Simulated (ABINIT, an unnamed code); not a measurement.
# Quasiparticle gap of CsCaH3 (Pm-3m) in ABINIT, part 2 of 3

How does a plane-wave GW calculation on CsCaH3 (Pm-3m) run from the first input to the gap?

ABINIT 10.8.3.22 (patched build); LDA and many-body steps on it, plane waves. Known limits of the many-body steps: not at the basis limit; no spin-orbit coupling; coarse k mesh.

So far. Step 2 (Ground state): The gap is direct, at (0.500, 0.500, 0.000).

## 3. Bands along the symmetry lines

Level of this step: DFT, LDA, plane waves, norm-conserving pseudopotentials (ABINIT).

Levels along a band path, at the cheap level, show where the edges lie and whether the meshes to come will hold them.

The input, run.abi:

```
acell 3*1.0 Angstrom
rprim 
  4.621186000000 0.000000000000 0.000000000000
  0.000000000000 4.621186000000 0.000000000000
  0.000000000000 0.000000000000 4.621186000000
ntypat 3
znucl 55 20 1
natom 5
typat 1 2 3 3 3
xred 
  0.000000000000 0.000000000000 0.000000000000
  0.500000000000 0.500000000000 0.500000000000
  0.500000000000 0.000000000000 0.500000000000
  0.000000000000 0.500000000000 0.500000000000
  0.500000000000 0.500000000000 0.000000000000
pp_dirpath "pseudos"
pseudos "Cs.upf, Ca.upf, H.upf"
ecut 31
iscf -2
irdden 1
kptopt 0
nkpt 50
kpt 
  0.00000000 0.00000000 0.00000000
  0.00000000 0.06250000 0.00000000
  0.00000000 0.12500000 0.00000000
  0.00000000 0.18750000 0.00000000
  0.00000000 0.25000000 0.00000000
  0.00000000 0.31250000 0.00000000
  0.00000000 0.37500000 0.00000000
  0.00000000 0.43750000 0.00000000
  0.00000000 0.50000000 0.00000000
  0.06250000 0.50000000 0.00000000
  0.12500000 0.50000000 0.00000000
  0.18750000 0.50000000 0.00000000
  0.25000000 0.50000000 0.00000000
  0.31250000 0.50000000 0.00000000
  0.37500000 0.50000000 0.00000000
  0.43750000 0.50000000 0.00000000
  0.50000000 0.50000000 0.00000000
  0.43750000 0.43750000 0.00000000
  0.37500000 0.37500000 0.00000000
  0.31250000 0.31250000 0.00000000
  0.25000000 0.25000000 0.00000000
  0.18750000 0.18750000 0.00000000
  0.12500000 0.12500000 0.00000000
  0.06250000 0.06250000 0.00000000
  0.00000000 0.00000000 0.00000000
  0.06250000 0.06250000 0.06250000
  0.12500000 0.12500000 0.12500000
  0.18750000 0.18750000 0.18750000
  0.25000000 0.25000000 0.25000000
  0.31250000 0.31250000 0.31250000
  0.37500000 0.37500000 0.37500000
  0.43750000 0.43750000 0.43750000
  0.50000000 0.50000000 0.50000000
  0.43750000 0.50000000 0.43750000
  0.37500000 0.50000000 0.37500000
  0.31250000 0.50000000 0.31250000
  0.25000000 0.50000000 0.25000000
  0.18750000 0.50000000 0.18750000
  0.12500000 0.50000000 0.12500000
  0.06250000 0.50000000 0.06250000
  0.00000000 0.50000000 0.00000000
  0.50000000 0.50000000 0.50000000
  0.50000000 0.50000000 0.43750000
  0.50000000 0.50000000 0.37500000
  0.50000000 0.50000000 0.31250000
  0.50000000 0.50000000 0.25000000
  0.50000000 0.50000000 0.18750000
  0.50000000 0.50000000 0.12500000
  0.50000000 0.50000000 0.06250000
  0.50000000 0.50000000 0.00000000
istwfk *1
nband 18
nbdbuf 2
tolwfr 1e-08
nstep 40
prtwf 0
prtvol 0
indata_prefix "in"
outdata_prefix "out"
tmpdata_prefix "tmp"
```

Launch:

```
abinit run.abi > log
```

Numbers of over 12 decimals in the logs are rounded to 6 here.

What it wrote:

```text
.Version 10.8.3.22 of ABINIT. v10.8.2 released Aug 2026.

 Symmetries : space group Pm -3 m (#221); Bravais cP (primitive cubic)
[... echo of the input left out ...]
== DATASET  1 ==================================================================
-   mpi_nproc: 1, omp_nthreads: -1 (-1 if OMP is not activated)

--- !DatasetInfo
iteration_state: {dtset: 1, }
dimensions: {natom: 5, nkpt: 50, mband: 18, nsppol: 1, nspinor: 1, nspden: 1, mpw: 5528, }
cutoff_energies: {ecut:  31.0, pawecutdg:  -1.0, }
electrons: {nelect:   2.20000000E+01, charge:   0.00000000E+00, occopt:   1.00000000E+00, tsmear:   1.00000000E-02, }

 Real(R)+Recip(G) space primitive vectors, cartesian coordinates (Bohr,Bohr^-1):
 R(1)=  8.7327759  0.0000000  0.0000000  G(1)=  0.1145111  0.0000000  0.0000000
 R(2)=  0.0000000  8.7327759  0.0000000  G(2)=  0.0000000  0.1145111  0.0000000
 R(3)=  0.0000000  0.0000000  8.7327759  G(3)=  0.0000000  0.0000000  0.1145111
 Unit cell volume ucvol=  6.6597350E+02 bohr^3
 Angles (23,13,12)=  9.00000000E+01  9.00000000E+01  9.00000000E+01 degrees

 getcut: wavevector=  0.0000  0.0000  0.0000  ngfft=  45  45  45
         ecut(hartree)=     31.000   => boxcut(ratio)=   2.01027

--- Pseudopotential description ------------------------------------------------
- Cs Generated using ONCVPSP code by D. R. Hamann
- 55.00000   9.00000  201201                  znucl, zion, pspdat
12 -1012 3 -1 2328                            pspcod,pspxc,lmax,lloc,mmax
     nproj     2     2     2     2
  pspatm : epsatm=   21.68725381
         --- l  ekb(1:nproj) -->
             0    6.247599    0.778427
             1    6.343167    0.797067
             2    3.778962    0.917083
[...]
pspatm: atomic psp has been read  and splines computed

- Ca Generated using ONCVPSP code by D. R. Hamann
- 20.00000  10.00000  180309                  znucl, zion, pspdat
12 -1012 2 -1 1724                            pspcod,pspxc,lmax,lloc,mmax
     nproj     2     2     2     0
  pspatm : epsatm=   12.51424511
         --- l  ekb(1:nproj) -->
[...]
pspatm: atomic psp has been read  and splines computed

- H Generated using ONCVPSP code by D. R. Hamann
-  1.00000   1.00000  180309                  znucl, zion, pspdat
12 -1012 1 -1 1180                            pspcod,pspxc,lmax,lloc,mmax
     nproj     2     1     0     0
  pspatm : epsatm=    0.35439867
         --- l  ekb(1:nproj) -->
[...]
1   -0.275071
 pspatm: atomic psp has been read  and splines computed

--------------------------------------------------------------------------------

================================================================================
 prteigrs : about to open file out_EIG
 Non-SCF case, kpt    1 (  0.00000  0.00000  0.00000), residuals and eigenvalues=
  7.21E-09  4.20E-09  3.96E-09  5.82E-09  5.35E-09  5.10E-09  5.54E-09  9.06E-09
[...]
Non-SCF case, kpt   49 (  0.50000  0.50000  0.06250), residuals and eigenvalues=
[...]
Non-SCF case, kpt   50 (  0.50000  0.50000  0.00000), residuals and eigenvalues=
[...]
-2.1507E-01 -1.9791E-01 -3.6100E-03  5.1210E-02  5.1210E-02  1.5447E-01
  2.0678E-01  2.0678E-01  2.3605E-01  2.6472E-01  3.2050E-01  3.6196E-01

--- !ResultsGS
iteration_state: {dtset: 1, }
comment   : Summary of ground state results
lattice_vectors:
- [  8.7327759,   0.0000000,   0.0000000, ]
- [  0.0000000,   8.7327759,   0.0000000, ]
- [  0.0000000,   0.0000000,   8.7327759, ]
lattice_lengths: [   8.73278,    8.73278,    8.73278, ]
lattice_angles: [ 90.000,  90.000,  90.000, ] # degrees, (23, 13, 12)
lattice_volume:   6.6597350E+02
convergence: {deltae:  0.000E+00, res2:  0.000E+00, residm:  9.991E-09, diffor:  0.000E+00, }
etotal    :  -6.39152226E+01
entropy   :   0.00000000E+00
fermie    :   5.12095198E-02
cartesian_stress_tensor: null
pressure_GPa: null
xred      :
- [  0.0000E+00,   0.0000E+00,   0.0000E+00, Cs]
- [  5.0000E-01,   5.0000E-01,   5.0000E-01, Ca]
- [  5.0000E-01,   0.0000E+00,   5.0000E-01,  H]
- [  0.0000E+00,   5.0000E-01,   5.0000E-01,  H]
- [  5.0000E-01,   5.0000E-01,   0.0000E+00,  H]
cartesian_forces: null
force_length_stats: {min: null, max: null, mean: null, }

 Integrated electronic density in atomic spheres:
 ------------------------------------------------
 Atom  Sphere_radius  Integrated_density
[...]
================================================================================

 ----iterations are completed or convergence reached----

 Mean square residual over all n,k,spin=   69.116E-10; max=  99.907E-10
 reduced coordinates (array xred) for    5 atoms
[...]
0.000000000000      0.500000000000      0.500000000000
       0.500000000000      0.500000000000      0.000000000000

 cartesian coordinates (angstrom) at end:
    1      0.000000     0.000000     0.000000
    2      2.310593     2.310593     2.310593
    3      2.310593     0.000000     2.310593
    4      0.000000     2.310593     2.310593
    5      2.310593     2.310593     0.000000
 length scales=  1.889726125908  1.889726125908  1.889726125908 bohr
              =  1.000000000000  1.000000000000  1.000000000000 angstroms
 prteigrs : about to open file out_EIG
 Eigenvalues (hartree) for nkpt=  50  k points:
 kpt#   1, nband= 18, wtk=  1.00000, kpt=  0.0000  0.0000  0.0000 (reduced coord)
[...]
kpt#   2, nband= 18, wtk=  1.00000, kpt=  0.0000  0.0625  0.0000 (reduced coord)
[...]
kpt#   3, nband= 18, wtk=  1.00000, kpt=  0.0000  0.1250  0.0000 (reduced coord)
[...]
kpt#  49, nband= 18, wtk=  1.00000, kpt=  0.5000  0.5000  0.0625 (reduced coord)
[...]
0.32145    0.36234
 kpt#  50, nband= 18, wtk=  1.00000, kpt=  0.5000  0.5000  0.0000 (reduced coord)
  -1.36914   -0.68978   -0.68087   -0.68087   -0.67988   -0.21507   -0.21507   -0.19791
  -0.00361    0.05121    0.05121    0.15447    0.20678    0.20678    0.23605    0.26472
   0.32050    0.36196

== END DATASET(S) ==============================================================
================================================================================

 -outvars: echo values of variables after computation  --------
            nband          18
             nkpt          50
          spgroup         221
 [... the other variables as echoed above ...]

 Calculation completed.
```

Numbers from this step:

- gap: 2.810 eV
- k of the valence top: 0.5, 0.5, 0
- k of the conduction bottom: 0.5, 0.5, 0
- least direct gap: 2.810 eV

The gap is 2.810 eV, as in the run before at this level.

The electronic bands at the labelled points (eV, zero at the top of the highest filled band):

```tsv
point	band 8	band 9	band 10	band 11	band 12	band 13	band 14	band 15
Γ	-6.86	-2.81	-0.67	-0.67	5.36	5.36	5.36	6.32
halfway	-6.84	-2.21	-0.54	-0.54	5.19	5.19	5.40	5.52
X	-6.83	-1.24	-0.88	-0.40	4.71	5.14	5.14	5.40
halfway	-6.80	-1.29	-0.47	-0.32	3.65	4.57	4.63	5.17
M	-6.78	-1.49	0.00	0.00	2.81	4.23	4.23	5.03
halfway	-6.82	-1.78	-0.56	-0.32	4.20	4.73	5.09	5.15
Γ	-6.86	-2.81	-0.67	-0.67	5.36	5.36	5.36	6.32
halfway	-7.03	-1.44	-0.42	-0.42	3.83	4.47	4.47	6.14
R	-7.16	-0.60	-0.60	-0.60	4.46	4.46	4.46	4.77
halfway	-7.00	-1.05	-0.52	-0.36	3.67	4.36	4.42	5.54
X	-6.83	-1.24	-0.88	-0.40	4.71	5.14	5.14	5.40
jump to R	-7.16	-0.60	-0.60	-0.60	4.46	4.46	4.46	4.77
halfway	-6.98	-1.10	-0.32	-0.32	3.59	4.37	4.37	5.12
M	-6.78	-1.49	0.00	0.00	2.81	4.23	4.23	5.03
```

## 4. Empty states on the mesh, 2×2×2 mesh, 63 bands

The sums over transitions need many empty states on a uniform mesh; this step solves for them.

The input, run.abi:

```
acell 3*1.0 Angstrom
rprim 
  4.621186000000 0.000000000000 0.000000000000
  0.000000000000 4.621186000000 0.000000000000
  0.000000000000 0.000000000000 4.621186000000
ntypat 3
znucl 55 20 1
natom 5
typat 1 2 3 3 3
xred 
  0.000000000000 0.000000000000 0.000000000000
  0.500000000000 0.500000000000 0.500000000000
  0.500000000000 0.000000000000 0.500000000000
  0.000000000000 0.500000000000 0.500000000000
  0.500000000000 0.500000000000 0.000000000000
pp_dirpath "pseudos"
pseudos "Cs.upf, Ca.upf, H.upf"
ecut 31
ngkpt 2 2 2
nshiftk 1
shiftk 0 0 0
kptopt 1
chksymbreak 0
iscf -2
irdden 1
istwfk *1
nband 63
nbdbuf 4
tolwfr 1e-09
nstep 60
prtvol 0
indata_prefix "in"
outdata_prefix "out"
tmpdata_prefix "tmp"
```

Launch:

```
abinit run.abi > log
```

What it wrote:

```text
.Version 10.8.3.22 of ABINIT. v10.8.2 released Aug 2026.

 Symmetries : space group Pm -3 m (#221); Bravais cP (primitive cubic)
[... echo of the input left out ...]
== DATASET  1 ==================================================================
-   mpi_nproc: 1, omp_nthreads: -1 (-1 if OMP is not activated)

--- !DatasetInfo
iteration_state: {dtset: 1, }
dimensions: {natom: 5, nkpt: 4, mband: 63, nsppol: 1, nspinor: 1, nspden: 1, mpw: 5520, }
cutoff_energies: {ecut:  31.0, pawecutdg:  -1.0, }
electrons: {nelect:   2.20000000E+01, charge:   0.00000000E+00, occopt:   1.00000000E+00, tsmear:   1.00000000E-02, }

 Real(R)+Recip(G) space primitive vectors, cartesian coordinates (Bohr,Bohr^-1):
 R(1)=  8.7327759  0.0000000  0.0000000  G(1)=  0.1145111  0.0000000  0.0000000
 R(2)=  0.0000000  8.7327759  0.0000000  G(2)=  0.0000000  0.1145111  0.0000000
 R(3)=  0.0000000  0.0000000  8.7327759  G(3)=  0.0000000  0.0000000  0.1145111
 Unit cell volume ucvol=  6.6597350E+02 bohr^3
 Angles (23,13,12)=  9.00000000E+01  9.00000000E+01  9.00000000E+01 degrees

 getcut: wavevector=  0.0000  0.0000  0.0000  ngfft=  45  45  45
         ecut(hartree)=     31.000   => boxcut(ratio)=   2.01027

--- Pseudopotential description ------------------------------------------------
- Cs Generated using ONCVPSP code by D. R. Hamann
- 55.00000   9.00000  201201                  znucl, zion, pspdat
12 -1012 3 -1 2328                            pspcod,pspxc,lmax,lloc,mmax
     nproj     2     2     2     2
  pspatm : epsatm=   21.68725381
         --- l  ekb(1:nproj) -->
             0    6.247599    0.778427
             1    6.343167    0.797067
             2    3.778962    0.917083
[...]
pspatm: atomic psp has been read  and splines computed

- Ca Generated using ONCVPSP code by D. R. Hamann
- 20.00000  10.00000  180309                  znucl, zion, pspdat
12 -1012 2 -1 1724                            pspcod,pspxc,lmax,lloc,mmax
     nproj     2     2     2     0
  pspatm : epsatm=   12.51424511
         --- l  ekb(1:nproj) -->
[...]
pspatm: atomic psp has been read  and splines computed

- H Generated using ONCVPSP code by D. R. Hamann
-  1.00000   1.00000  180309                  znucl, zion, pspdat
12 -1012 1 -1 1180                            pspcod,pspxc,lmax,lloc,mmax
     nproj     2     1     0     0
  pspatm : epsatm=    0.35439867
         --- l  ekb(1:nproj) -->
[...]
1   -0.275071
 pspatm: atomic psp has been read  and splines computed

--------------------------------------------------------------------------------

================================================================================
 prteigrs : about to open file out_EIG
 Non-SCF case, kpt    1 (  0.00000  0.00000  0.00000), residuals and eigenvalues=
  7.99E-10  3.25E-10  3.79E-10  4.60E-10  7.60E-10  2.30E-10  2.78E-10  4.46E-10
  3.12E-10  6.61E-10  8.94E-10  1.50E-10  2.23E-10  9.07E-10  1.56E-10  3.93E-10
  3.36E-10  4.44E-10  5.76E-10  2.93E-10  4.41E-10  5.43E-10  3.99E-10  3.59E-10
[...]
6.45E-10  8.44E-10  9.36E-10  2.95E-09  6.31E-10  3.57E-10  8.94E-10
 -1.3692E+00 -6.9136E-01 -6.7998E-01 -6.7998E-01 -6.7998E-01 -2.0090E-01
 -2.0090E-01 -2.0090E-01 -5.1918E-02  2.6672E-02  2.6672E-02  2.4832E-01
  2.4832E-01  2.4832E-01  2.8335E-01  2.8335E-01  3.1159E-01  3.1159E-01
[...]
9.9365E-01  1.0262E+00  1.0262E+00  1.0298E+00  1.0298E+00  1.0298E+00
  1.0615E+00  1.0615E+00  1.0615E+00  1.1790E+00  1.1790E+00  1.1790E+00
[...]
prteigrs : prtvol=0 or 1, do not print more k-points.

--- !ResultsGS
iteration_state: {dtset: 1, }
comment   : Summary of ground state results
lattice_vectors:
- [  8.7327759,   0.0000000,   0.0000000, ]
- [  0.0000000,   8.7327759,   0.0000000, ]
- [  0.0000000,   0.0000000,   8.7327759, ]
lattice_lengths: [   8.73278,    8.73278,    8.73278, ]
lattice_angles: [ 90.000,  90.000,  90.000, ] # degrees, (23, 13, 12)
lattice_volume:   6.6597350E+02
convergence: {deltae:  0.000E+00, res2:  0.000E+00, residm:  9.874E-10, diffor:  0.000E+00, }
etotal    :  -6.39152226E+01
entropy   :   0.00000000E+00
fermie    :   5.12095198E-02
cartesian_stress_tensor: null
pressure_GPa: null
xred      :
- [  0.0000E+00,   0.0000E+00,   0.0000E+00, Cs]
- [  5.0000E-01,   5.0000E-01,   5.0000E-01, Ca]
- [  5.0000E-01,   0.0000E+00,   5.0000E-01,  H]
- [  0.0000E+00,   5.0000E-01,   5.0000E-01,  H]
- [  5.0000E-01,   5.0000E-01,   0.0000E+00,  H]
cartesian_forces: null
force_length_stats: {min: null, max: null, mean: null, }

 Integrated electronic density in atomic spheres:
 ------------------------------------------------
 Atom  Sphere_radius  Integrated_density
[...]
================================================================================

 ----iterations are completed or convergence reached----

 Mean square residual over all n,k,spin=   50.648E-11; max=  98.740E-11
 reduced coordinates (array xred) for    5 atoms
[...]
0.000000000000      0.500000000000      0.500000000000
       0.500000000000      0.500000000000      0.000000000000

 cartesian coordinates (angstrom) at end:
    1      0.000000     0.000000     0.000000
    2      2.310593     2.310593     2.310593
    3      2.310593     0.000000     2.310593
    4      0.000000     2.310593     2.310593
    5      2.310593     2.310593     0.000000
 length scales=  1.889726125908  1.889726125908  1.889726125908 bohr
              =  1.000000000000  1.000000000000  1.000000000000 angstroms
 prteigrs : about to open file out_EIG
 Eigenvalues (hartree) for nkpt=   4  k points:
 kpt#   1, nband= 63, wtk=  0.12500, kpt=  0.0000  0.0000  0.0000 (reduced coord)
[...]
0.76211    0.76211    0.76636    0.76636    0.82279    0.93671    0.93671    0.93671
   0.99365    1.02618    1.02618    1.02977    1.02977    1.02977    1.06155    1.06155
   1.06155    1.17901    1.17901    1.17901    1.17921    1.17921    1.17921
 prteigrs : prtvol=0 or 1, do not print more k-points.

== END DATASET(S) ==============================================================
================================================================================

 -outvars: echo values of variables after computation  --------
            nband          63
             nkpt           4
          spgroup         221
 [... the other variables as echoed above ...]

 Calculation completed.
```

Numbers from this step:

```yaml
gap: 2.810 eV
k_of_the_valence_top: 0.5, 0.5, 0
k_of_the_conduction_bottom: 0.5, 0.5, 0
least_direct_gap: 2.810 eV
k_points_computed: 4
lowest_point_of_the_top_converged_band_above_the_valence_top: 27.24 eV
```

On this mesh the gap is 2.810 eV.

## 5. Screening, 2×2×2 mesh, 59 bands, screening to 98 eV

The RPA dielectric matrix is built and inverted for each q.

This step: RPA screening on LDA, plane waves, norm-conserving pseudopotentials.

Changes to run.abi since step 4:

```diff
@@ -23,10 +23,11 @@
 chksymbreak 0
-iscf -2
-irdden 1
 istwfk *1
-nband 63
-nbdbuf 4
-tolwfr 1e-09
-nstep 60
-prtvol 0
+occopt 1
+irdwfk 1
+optdriver 3
+nband 59
+ecuteps 3.6
+inclvkb 2
+awtr 1
+symchi 1
 indata_prefix "in"
```

Launch:

```
abinit run.abi > log
```

What it wrote:

```text
.Version 10.8.3.22 of ABINIT. v10.8.2 released Aug 2026.

 Symmetries : space group Pm -3 m (#221); Bravais cP (primitive cubic)
[... echo of the input left out ...]
== DATASET  1 ==================================================================
-   mpi_nproc: 1, omp_nthreads: -1 (-1 if OMP is not activated)

--- !DatasetInfo
iteration_state: {dtset: 1, }
dimensions: {natom: 5, nkpt: 4, mband: 59, nsppol: 1, nspinor: 1, nspden: 1, mpw: 5520, }
cutoff_energies: {ecut:  31.0, pawecutdg:  -1.0, }
electrons: {nelect:   2.20000000E+01, charge:   0.00000000E+00, occopt:   1.00000000E+00, tsmear:   1.00000000E-02, }

 SCREENING: Calculation of the susceptibility and dielectric matrices

 Based on a program developped by R.W. Godby, V. Olevano, G. Onida, and L. Reining.
 Incorporated in ABINIT by V. Olevano, G.-M. Rignanese, and M. Torrent.
.Using double precision arithmetic ; gwpc =  8

[... cell and pseudopotentials left out ...]
--------------------------------------------------------------------------------

 ==== K-mesh for the wavefunctions ====
 Number of points in the irreducible wedge :     4
[... list of points left out ...]
 Together with 48 symmetry operations and time-reversal symmetry
 yields     8 points in the full Brillouin Zone.

 ==== Q-mesh for the screening function ====
 Number of points in the irreducible wedge :     4
[... list of points left out ...]
 Together with 48 symmetry operations and time-reversal symmetry
 yields     8 points in the full Brillouin Zone.

 setmesh: FFT mesh size selected  =    30x   30x   30
          total number of points  =        27000

 vcoul_init : cutoff-mode = AUXILIARY_FUNCTION
 q-points for optical limit:   1
     1)      0.000010    0.000020    0.000030

- screening: taking advantage of time-reversal symmetry
- Maximum band index for partially occupied states nbvw = 11
- Remaining bands to be divided among processors   nbcw = 48
- Number of bands treated by each node ~48

 Number of electrons calculated from density =   22.0000; Expected =   22.0000
 average of density, n =  0.033034
 r_s =    1.9334
 omega_plasma =   17.5323 [eV]

 calculating chi0 at frequencies [eV] :
  1    0.000000E+00    0.000000E+00
  2    0.000000E+00    1.753228E+01

--------------------------------------------------------------------------------
  q-point number  1        q = ( 0.000000, 0.000000, 0.000000) [r.l.u.]
--------------------------------------------------------------------------------
[... chi0 elements left out ...]
 For q-point:  0.000010 0.000020 0.000030
  dielectric constant =   4.3260
  dielectric constant without local fields =   4.8890

  Average fulfillment of the sum rule on Im[epsilon] for q-point    1 :     58.51  [%]
[... wings left out ...]
  q-point number  2        q = ( 0.500000, 0.000000, 0.000000) [r.l.u.]
--------------------------------------------------------------------------------
[... chi0 elements left out ...]
  Average fulfillment of the sum rule on Im[epsilon] for q-point    2 :     70.06  [%]

 [... 2 further q-points ...]
```

This step gave:

```
ε∞ with local fields, on this mesh, along the program's q direction : 4.326
the same without local fields                                       : 4.889
plasma frequency                                                    : 17.53 eV
plane waves in the screening matrix                                 : 203
```

Local fields lower ε∞ by 12 %. On a Γ-centred mesh this coarse the value itself is usually too large, while a short band sum pulls it down.

(Part 2 of 3 ends here.)

[Paths, hosts, dates, memory and timing lines, banners, echoed tables and standing remarks are left out of the program output.]

[Logs are printed without paths, hosts, clocks, repeated set-up lines and the standing remarks that a program may print on its own settings, such as how far it seeks lower states.]

[Runs of the session that timed out or met a known fault of the program may be left out.]

[Hosts, paths, dates, database ids (printed as entryN), source tags and the programs' standing remarks are cut or masked in the printed files.]

[G0W0 gaps are taken among the corrected bands and points alone; a level outside them can change the order at an edge.]

[Where the unnamed code stands beside ABINIT at settings called matched, ABINIT's density can come from a denser mesh and the files from another edition; pairs whose starting gaps differed by over 0.03 eV were left out, so agreement reads better than it is.]
